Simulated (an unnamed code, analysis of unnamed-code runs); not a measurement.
## A defect in a sheet: V_Br (site 2) in monolayer HgBr2

We look for the structure, spin, formation energy and gap states of neutral V_Br (site 2) in monolayer HgBr2. Model: a cell of 36 host atoms with 1 Br taken out.

Method: plane-wave PAW DFT, PBEsol and LDA; supercells relaxed in a periodic cell with vacuum, the primitive cell and the final single points with the Coulomb interaction cut along the normal, in the unnamed code.

Most raw output is cut from this account.

### Step 1. Set-up

The cell holds 35 atoms: 12 Hg and 23 Br. Cell: a = 13.966 Å, b = 13.966 Å, c = 33.000 Å, α = 90.0°, β = 90.0°, γ = 120.0°. It derives from HgBr2 (HgBr2 monolayer (from P3)), repeated 2×2×1. Vacuum lies along c. Nearest the centre at fractional (0.667, 0.500, 0.452): Hg27 at 2.81 Å, Hg28 at 2.81 Å, Hg21 at 2.81 Å, Br9 at 3.91 Å, Br30 at 3.91 Å, Br33 at 3.91 Å, Br31 at 4.03 Å, Br8 at 4.03 Å.

As a file:

```xyz
35
Lattice="13.9662 0.0000 0.0000 -6.9831 12.0951 0.0000 0.0000 0.0000 33.0000" Properties=species:S:1:pos:R:3
Hg    0.0000    0.0000   16.4993
Hg    3.4915    2.0158   16.5001
Hg    0.0000    4.0317   16.5007
Br    1.1639    2.0164   18.0703
Br   -1.1637    2.0152   14.9297
Br   -1.1644    6.0477   14.9297
Br    4.6549   -0.0002   18.0703
Br    2.3281    4.0321   14.9297
Br    4.6558    4.0313   18.0703
Hg   -3.4915    6.0475   16.4993
Hg    0.0000    8.0634   16.5001
Hg   -3.4915   10.0792   16.5007
Br   -2.3276    8.0639   18.0703
Br   -4.6552    8.0628   14.9297
Br   -4.6560   12.0952   14.9297
Br    1.1633    6.0473   18.0703
Br   -1.1634   10.0797   14.9297
Br    1.1643   10.0789   18.0703
Hg    6.9831    0.0000   16.4993
Hg   10.4746    2.0158   16.5001
Hg    6.9831    4.0317   16.5007
Br    8.1470    2.0164   18.0703
Br    5.8194    2.0152   14.9297
Br   11.6379   -0.0002   18.0703
Br    9.3112    4.0321   14.9297
Br   11.6389    4.0313   18.0703
Hg    3.4915    6.0475   16.4993
Hg    6.9831    8.0634   16.5001
Hg    3.4915   10.0792   16.5007
Br    4.6555    8.0639   18.0703
Br    2.3279    8.0628   14.9297
Br    2.3271   12.0952   14.9297
Br    8.1464    6.0473   18.0703
Br    5.8197   10.0797   14.9297
Br    8.1474   10.0789   18.0703
```

The cell's shortest repeat is 14.0 Å.

### Step 2. The perfect sheet

One layer is cut from the bulk crystal and relaxed, atoms and in-plane cell, with the Coulomb interaction cut along the normal so that the layer doesn't feel its images.

The input, cell/input.yaml:

```yaml
crystal:
  lattice:
    - [7.183842, 0.0, 0.0]
    - [-3.591921, 6.22139, 0.0]
    - [0.0, 0.0, 27.168649]
  atoms:
    - { symbol: Hg, position: [0.0, 0.0, 0.4920747] }
    - { symbol: Hg, position: [0.6666667, 0.3333333, 0.5013824] }
    - { symbol: Hg, position: [0.3333333, 0.6666667, 0.5066123] }
    - { symbol: Br, position: [0.325585, 0.321834, 0.5583144] }
    - { symbol: Br, position: [0.005264, 0.343841, 0.4416856] }
    - { symbol: Br, position: [0.338577, 0.994736, 0.4416856] }
    - { symbol: Br, position: [0.678166, 0.003751, 0.5583144] }
    - { symbol: Br, position: [0.656159, 0.661423, 0.4416856] }
    - { symbol: Br, position: [0.996249, 0.674415, 0.5583144] }
  periodic: [true, true, false]
basis:
  ecutwfc: 420
  xc_grid: 2
hamiltonian:
  xc: pbesol
  pseudopotentials: { kind: paw, paw: { folder: soft_1 }, xc_functional: pbe }
kpoints:
  mp_grid: { grid: [6, 6, 1] }
scf:
  occupations: { method: fermi_dirac, width: 0.02 }
  max_iter: 80
relax:
  f_tol: 0.005
  max_steps: 60
  cell: {}
output:
  forces: true
checkpoint:
  write: "../cell.run"
  compress: false
  write_wavefunctions: false
  write_every: 100000
```

Command:

```
$ dft run input.yaml --threads 32 --pin off --max-ram 84787MiB --backend cuda --events-out ev --progress --plain --runs-dir out --max-vram 78GiB
```

The job ended after 6.6 s (1 × NVIDIA GB200 with 32 threads of Arm Neoverse V2, shared host; peak memory 1.2 GiB).

The in-plane vectors went from 7.184 and 7.184 Å, as in the bulk, to 6.983 and 6.983 Å; the layer is 3.14 Å thick between its outer atoms.

### Step 3. Does the sheet stay flat and symmetric?

The defect-free supercell is relaxed from atoms displaced by 0.08 Å at random. A buckling or a charge-density wave of the sheet itself would otherwise be counted to the defect.

The input, pristine.relax/input.yaml:

```yaml
crystal:
  lattice:
    - [13.9661694402, 0.0, 0.0]
    - [-6.9830847201, 12.0950575288, 0.0]
    - [0.0, 0.0, 15.0]
  atoms:
    - { symbol: Hg, position: [0.0, 0.0, 0.4999557528] }
    - { symbol: Hg, position: [0.3333333333, 0.1666666667, 0.5000086193] }
    - { symbol: Hg, position: [0.1666666667, 0.3333333333, 0.5000461552] }
    - { symbol: Br, position: [0.1666954752, 0.1667129959, 0.6046871718] }
[... 26 atom lines left out ...]
    - { symbol: Br, position: [0.6666954752, 0.6667129959, 0.6046871718] }
    - { symbol: Br, position: [0.4999872359, 0.6666172928, 0.3953128282] }
    - { symbol: Br, position: [0.6666300568, 1.0000127641, 0.3953128282] }
    - { symbol: Br, position: [0.8332870041, 0.4999824793, 0.6046871718] }
    - { symbol: Br, position: [0.8333827072, 0.8333699432, 0.3953128282] }
    - { symbol: Br, position: [1.0000175207, 0.8333045248, 0.6046871718] }
basis:
  ecutwfc: 420
  xc_grid: 2
hamiltonian:
  xc: pbesol
  pseudopotentials: { kind: paw, paw: { folder: soft_1 }, xc_functional: pbe }
kpoints:
  mp_grid: { grid: [1, 1, 1] }
scf:
  occupations: { method: fermi_dirac, width: 0.01 }
  max_iter: 80
output:
  forces: true
relax:
  f_tol: 0.015
  max_steps: 100
  random_displacement: { amplitude: 0.08, seed: 6990 }
```

Elapsed: 2.6 s, on 1 × NVIDIA GB200 with 32 threads; peak memory 1.1 GiB; 9.2 s of CPU time.

At the zone centre alone the symmetric supercell lies within 4 meV an atom of the primitive cell's dense mesh.

It ends 0.002 eV above the symmetric cell, so the symmetric sheet is kept as the host.

### Step 4. Band edges against the vacuum level

With the interaction cut along the normal, the potential far from the sheet is the zero of energy, so band edges and defect states of different cells share one scale, as long as a cell has no dipole along the normal.

The input, host/input.yaml:

```yaml
crystal:
  lattice:
    - [6.9830847201, 0.0, 0.0]
    - [-3.4915423601, 6.0475287644, 0.0]
    - [0.0, 0.0, 33.0]
  atoms:
    - { symbol: Hg, position: [0.0, 0.0, 0.4999798876] }
    - { symbol: Hg, position: [0.6666666667, 0.3333333333, 0.5000039179] }
    - { symbol: Hg, position: [0.3333333333, 0.6666666667, 0.5000209796] }
    - { symbol: Br, position: [0.3333909503, 0.3334259917, 0.5475850781] }
    - { symbol: Br, position: [-2.55281e-05, 0.3332345855, 0.4524149219] }
    - { symbol: Br, position: [0.3332601136, 1.0000255281, 0.4524149219] }
    - { symbol: Br, position: [0.6665740083, -3.50414e-05, 0.5475850781] }
    - { symbol: Br, position: [0.6667654145, 0.6667398864, 0.4524149219] }
    - { symbol: Br, position: [1.0000350414, 0.6666090497, 0.5475850781] }
  periodic: [true, true, false]
basis:
  ecutwfc: 420
  xc_grid: 2
hamiltonian:
  xc: pbesol
  pseudopotentials: { kind: paw, paw: { folder: soft_1 }, xc_functional: pbe }
kpoints:
  mp_grid: { grid: [2, 2, 1] }
  band_path: { path: [VBM, CBM], npoints: 1 }
scf:
  occupations: { method: fixed }
  max_iter: 80
output:
  forces: true
  eigenvalues: true
  write_potential: true
  volumetric_format: npy
```

It took 3.5 s on 1 × NVIDIA GB200 with 32 threads; peak memory 1.8 GiB.

No search for the edges ended, so they are those of this mesh alone, and the true gap can be smaller. The valence top lies 6.86 eV and the conduction bottom 4.73 eV below the vacuum level: a gap of 2.13 eV.

### Step 5. Relaxing the neutral defect

Atoms start from random displacements, so no symmetry is imposed. The relaxation runs in a plain periodic cell, 17 Å high against 33 Å with the cut-off, with 14 Å between the perfect sheet and its image; that is cheaper, but a defect with a dipole feels the field of its images there. The electron count is odd, and the moment is held at 1 μB.

The input, q0_M1.relax/input.yaml:

```yaml
crystal:
  lattice:
    - [13.96616944, 0.0, 0.0]
    - [-6.98308472, 12.09505753, 0.0]
    - [0.0, 0.0, 17.0]
  atoms:
    - { symbol: Hg, position: [0.0, 0.0, 0.49996096] }
    - { symbol: Hg, position: [0.33333333, 0.16666667, 0.50000761] }
    - { symbol: Hg, position: [0.16666667, 0.33333333, 0.50004073] }
    - { symbol: Br, position: [0.16669548, 0.166713, 0.59237103] }
    - { symbol: Br, position: [-1.276e-05, 0.16661729, 0.40762897] }
    - { symbol: Br, position: [0.16663006, 0.50001276, 0.40762897] }
    - { symbol: Br, position: [0.333287, -1.752e-05, 0.59237103] }
    - { symbol: Br, position: [0.33338271, 0.33336994, 0.40762897] }
[... 23 atom lines left out ...]
    - { symbol: Br, position: [0.66663006, 1.00001276, 0.40762897] }
    - { symbol: Br, position: [0.833287, 0.49998248, 0.59237103] }
    - { symbol: Br, position: [0.83338271, 0.83336994, 0.40762897] }
    - { symbol: Br, position: [1.00001752, 0.83330452, 0.59237103] }
basis:
  ecutwfc: 420
  xc_grid: 2
hamiltonian:
  xc: pbesol
  pseudopotentials: { kind: paw, paw: { folder: soft_1 }, xc_functional: pbe }
kpoints:
  mp_grid: { grid: [1, 1, 1] }
magnetization:
  spin_polarized: true
  initial_magnetization: 1
  spin_locking: { lock_magnetization: hard }
scf:
  occupations: { method: fixed }
  max_iter: 80
output:
  forces: true
relax:
  f_tol: 0.02
  max_steps: 80
  random_displacement: { amplitude: 0.08, seed: 6940 }
```

Run time: 4.4 s. Hardware: 1 × NVIDIA GB200 with 32 threads; peak memory 1.4 GiB; 18 s of CPU time.

In the next tables energies count from the displaced start, and moves from the positions in the input.

Relaxation path:

| step | energy less that of the first step (eV) | largest force component (eV/Å) |
| --- | --- | --- |
| 1 | 0.0000 | 0.6291 |
| 2 | -0.3700 | 0.2862 |
| 3 | -0.5063 | 0.0698 |
| 4 | -0.5286 | 0.0570 |
| 5 | -0.5324 | 0.0186 |

The atoms that moved most (Å, from the sites as typed, ahead of the random displacement, the mean shift of all atoms taken out):

| atom | dx | dy | dz | length |
| --- | --- | --- | --- | --- |
| Hg27 | -0.240 | 0.010 | 0.353 | 0.427 |
| Hg28 | 0.106 | 0.217 | 0.277 | 0.367 |
| Hg21 | 0.118 | -0.218 | 0.216 | 0.329 |
| Br16 | -0.265 | 0.008 | 0.156 | 0.308 |
| Br35 | 0.140 | 0.226 | 0.106 | 0.286 |
| Br22 | 0.129 | -0.218 | 0.097 | 0.271 |
| Br31 | 0.105 | -0.108 | 0.080 | 0.170 |
| Hg10 | -0.004 | 0.005 | -0.136 | 0.137 |

Final coordinates:

```xyz
35
Lattice="13.9662 0.0000 0.0000 -6.9831 12.0951 0.0000 0.0000 0.0000 17.0000" Properties=species:S:1:pos:R:3
Hg    0.0216    0.0306    8.4580
Hg    3.4860    2.0250    8.4051
Hg   -0.0268    4.0248    8.4589
Br    1.1852    2.0862   10.0232
Br   -1.1577    1.9935    6.8627
Br   -1.1059    6.0414    6.8576
Br    4.6940    0.0625    9.9669
Br    2.3851    4.1089    6.9634
Br    4.6752    4.0806   10.0358
Hg   -3.4921    6.0492    8.3563
Hg   -0.0352    8.0587    8.4606
Hg   -3.4716   10.0926    8.3868
Br   -2.4282    8.0695    9.9821
Br   -4.7372    8.0502    6.8988
Br   -4.6611   12.0845    6.8469
Br    0.9009    6.0515   10.2197
Br   -1.1384   10.0650    6.8357
Br    1.1549   10.0125   10.0293
Hg    7.0002   -0.0335    8.4189
Hg   10.5017    1.9894    8.4393
Hg    7.1037    3.8096    8.7098
Br    8.2786    1.7942   10.1606
Br    5.8632    2.1037    6.9091
Br   11.6826   -0.0422   10.0291
Br    9.2592    4.0192    6.8989
Br   11.5592    4.0483    9.9911
Hg    3.2547    6.0538    8.8454
Hg    7.0917    8.2766    8.7706
Hg    3.4941   10.0625    8.4997
Br    4.6735    8.0493   10.1220
Br    2.4358    7.9513    7.0028
Br    2.3432   12.0619    6.8816
Br    8.0608    6.0479    9.9714
Br    5.8590    9.9560    6.9734
Br    8.2905   10.3014   10.1696
```

Neighbours of the ideal centre at the end:

| atom | distance (Å) |
| --- | --- |
| Hg21 | 3.135 |
| Hg28 | 3.159 |
| Hg27 | 3.201 |
| Br33 | 3.779 |
| Br9 | 3.850 |
| Br31 | 3.882 |
| Br34 | 3.909 |
| Br30 | 3.938 |
| Br8 | 3.943 |
| Br23 | 3.944 |
| Br14 | 3.955 |
| Br25 | 3.994 |

With the common shift of the atoms taken out, the largest displacement is 0.43 Å, and the sheet with its defect is 0.24 Å thicker than the perfect one.

### Step 6. Energies and states on the vacuum scale

Single points with the cut-off give energies without the images along the normal, and levels against the vacuum; the images in the plane remain.

The cell differs from the one that the last finished run ended in (c 17.000 → 33.000 Å).

The input, q0_M1.point.pbesol/input.yaml:

```yaml
crystal:
  lattice:
    - [13.96616944, 0.0, 0.0]
    - [-6.98308472, 12.09505753, 0.0]
    - [0.0, 0.0, 33.0]
  atoms:
    - { symbol: Hg, position: [0.00281301, 0.0025298, 0.49872508] }
    - { symbol: Hg, position: [0.3333131, 0.16742151, 0.49712756] }
[... 6 atom lines left out ...]
    - { symbol: Br, position: [0.5034396, 0.33737765, 0.54653646] }
[... 11 atom lines left out ...]
    - { symbol: Hg, position: [0.66611703, 0.31496743, 0.50635464] }
[... 5 atom lines left out ...]
    - { symbol: Hg, position: [0.4832989, 0.50052077, 0.51046712] }
    - { symbol: Hg, position: [0.84992621, 0.6843038, 0.50820226] }
[... 2 atom lines left out ...]
    - { symbol: Br, position: [0.50311062, 0.65739787, 0.45462805] }
[... 1 atom line left out ...]
    - { symbol: Br, position: [0.82717656, 0.5000318, 0.54458739] }
[... 1 atom line left out ...]
    - { symbol: Br, position: [1.01945745, 0.85169574, 0.55059161] }
  periodic: [true, true, false]
basis:
  ecutwfc: 420
  xc_grid: 2
hamiltonian:
  xc: pbesol
  pseudopotentials: { kind: paw, paw: { folder: soft_1 }, xc_functional: pbe }
kpoints:
  mp_grid: { grid: [1, 1, 1] }
magnetization:
  spin_polarized: true
  initial_magnetization: 1
  spin_locking: { lock_magnetization: hard }
scf:
  occupations: { method: fixed }
  max_iter: 80
output:
  forces: true
  eigenvalues: true
  eigenstates: { localisation: true }
  populations: true
  band_densities: [{ bands: [v1, v1] }, { bands: [c1, c1] }]
  write_density: true
  write_potential: true
  volumetric_format: npy
checkpoint:
  write: "../q0_M1.point.pbesol.run"
  compress: false
  write_wavefunctions: false
  write_every: 100000
```

It took 7.7 s on 1 × NVIDIA GB200 with 32 threads; peak memory 2.5 GiB.

With the cut-off the largest force on the relaxed structure is 0.021 eV/Å, so the structure stays at rest.

States next to the filling edge at the first k-point, on the run's own zero (eigenstates.tsv). The participation number counts the atoms that a state is spread over, of 35; bands count from 0.

| spin | band | energy (eV) | occupation | participation | largest share on | share |
| --- | --- | --- | --- | --- | --- | --- |
| down | 194 | -7.149 | 1.00 | 23.8 | Br7 | 0.07 |
| down | 195 | -7.048 | 1.00 | 20.8 | Br22 | 0.10 |
| down | 196 | -7.040 | 1.00 | 21.6 | Br16 | 0.09 |
| down | 197 | -6.987 | 1.00 | 22.2 | Br25 | 0.06 |
| down | 198 | -6.907 | 1.00 | 26.7 | Br33 | 0.06 |
| down | 199 | -6.892 | 1.00 | 23.7 | Br30 | 0.08 |
| down | 200 | -4.857 | 0.00 | 26.6 | Hg21 | 0.08 |
| down | 201 | -4.528 | 0.00 | 17.6 | Hg10 | 0.12 |
| down | 202 | -4.463 | 0.00 | 23.9 | Hg1 | 0.09 |
| down | 203 | -4.462 | 0.00 | 21.3 | Hg12 | 0.10 |
| down | 204 | -4.205 | 0.00 | 28.5 | Hg21 | 0.07 |
| up | 195 | -7.057 | 1.00 | 20.6 | Br22 | 0.10 |
| up | 196 | -7.049 | 1.00 | 21.0 | Br16 | 0.10 |
| up | 197 | -6.999 | 1.00 | 22.8 | Br25 | 0.06 |
| up | 198 | -6.919 | 1.00 | 26.7 | Br33 | 0.06 |
| up | 199 | -6.902 | 1.00 | 23.6 | Br30 | 0.08 |
| up | 200 | -4.912 | 1.00 | 24.7 | Hg21 | 0.09 |
| up | 201 | -4.546 | 0.00 | 17.8 | Hg10 | 0.12 |
| up | 202 | -4.489 | 0.00 | 23.8 | Hg1 | 0.08 |
| up | 203 | -4.484 | 0.00 | 21.0 | Hg12 | 0.10 |
| up | 204 | -4.237 | 0.00 | 28.3 | Hg11 | 0.06 |
| up | 205 | -4.075 | 0.00 | 15.9 | Hg21 | 0.15 |

Under PBEsol at the zone centre alone, the highest filled state is spin up, spread over 25 of 35 atoms, and the lowest empty one, 0.06 eV above it, is spin down, spread over 27 of 35 atoms.

The largest moments in the atoms' spheres: Hg21 0.05, Hg28 0.04, Hg27 0.03, Br33 0.03, Br9 0.03, Br30 0.03 μB.

Formation energy from total energies, with Br (solid Br2 (Cmce)) as references:

| total moment (μB) | formation energy (eV) |
| --- | --- |
| 1 | 1.80 |

At the limits that the elements set: 1.80 eV (Br-rich) and 1.16 eV (Hg-rich); other compounds of these elements are not counted.

### Step 7. The same structures under LDA

LDA on the structures relaxed with PBEsol shows how much of the energy belongs to the functional at a fixed structure; lattice and atoms are not at rest under it.

q0_M1.point.lda/input.yaml, as its differences from q0_M1.point.pbesol/input.yaml of step 6:

```diff
@@ -26,3 +26,3 @@
 hamiltonian:
-  xc: pbesol
+  xc: lda
   pseudopotentials: { kind: paw, paw: { folder: soft_1 }, xc_functional: pbe }
@@ -40,10 +40,4 @@
   eigenvalues: true
-  eigenstates: { localisation: true }
-  populations: true
-  band_densities: [{ bands: [v1, v1] }, { bands: [c1, c1] }]
-  write_density: true
-  write_potential: true
-  volumetric_format: npy
 checkpoint:
-  write: "../q0_M1.point.pbesol.run"
+  write: "../q0_M1.point.lda.run"
   compress: false
```

It took 6.3 s on 1 × NVIDIA GB200 with 32 threads; peak memory 2.1 GiB; 44 s of CPU time.

Formation energy from total energies, with Br (solid Br2 (Cmce)) as references:

| total moment (μB) | formation energy (eV) |
| --- | --- |
| 1 | 1.79 |

At the limits that the elements set: 1.79 eV (Br-rich) and 1.24 eV (Hg-rich); other compounds of these elements are not counted.

Against PBEsol the formation energy goes from 1.80 to 1.79 eV.

### Step 8. Results

```
valence top of the perfect sheet below vacuum                               : 6.86 eV
gap of the perfect sheet (PBEsol), on this mesh alone                       : 2.13 eV
largest displacement, common shift taken out                                : 0.43 Å
atoms nearest to the centre                                                 : Hg 3.14, Hg 3.16, Hg 3.20, Br 3.78, Br 3.85, Br 3.88, Br 3.91, Br 3.94 Å
formation energy, elements as references (PBEsol)                           : 1.80 eV
formation energy, elements as references (LDA)                              : 1.79 eV
moment of the lowest state among those obtained                             : 1 μB
levels over 0.1 eV inside the gap, on about a quarter of the atoms or fewer : 0
further levels over 0.1 eV inside the gap, spread wider                     : 2
```

What this shows: Under PBEsol the neutral defect costs 1.80 eV against the perfect sheet and the elements' reference phases, with the moment held at 1 μB, the only one obtained. At the first k-point no level inside the gap and clear of its edges is confined to about a quarter of the atoms or fewer. 2 more levels lie inside the gap, spread over more atoms. At the first k-point spread-out states at the conduction bottom hold 1.0 electrons: the defect gives electrons to the sheet's band, as a shallow donor does. The held moment may then belong to band states. The energy depends on the cell's size and k-points through band filling. Across PBEsol and LDA the formation energy spans 0.01 eV on one structure. Keep in mind: the images lie 14.0 Å apart in the plane; semilocal functionals make the gap too small and spread bound carriers; Kohn–Sham levels are not transition levels, and excitons, strong in sheets, are left out; spin–orbit coupling, which matters for the heavy atoms here, is left out; a free-standing sheet, no substrate.

[Logs are printed without paths, hosts, clocks, repeated set-up lines and the standing remarks that a program may print on its own settings, such as how far it seeks lower states.]

[Hosts, paths, dates, database ids (printed as entryN), source tags and the programs' standing remarks are cut or masked in the printed files.]

[Maps of the electrostatic potential energy from the unnamed code leave out the sawtooth potential of an applied field or a dipole correction, so their vacuum need not be flat.]
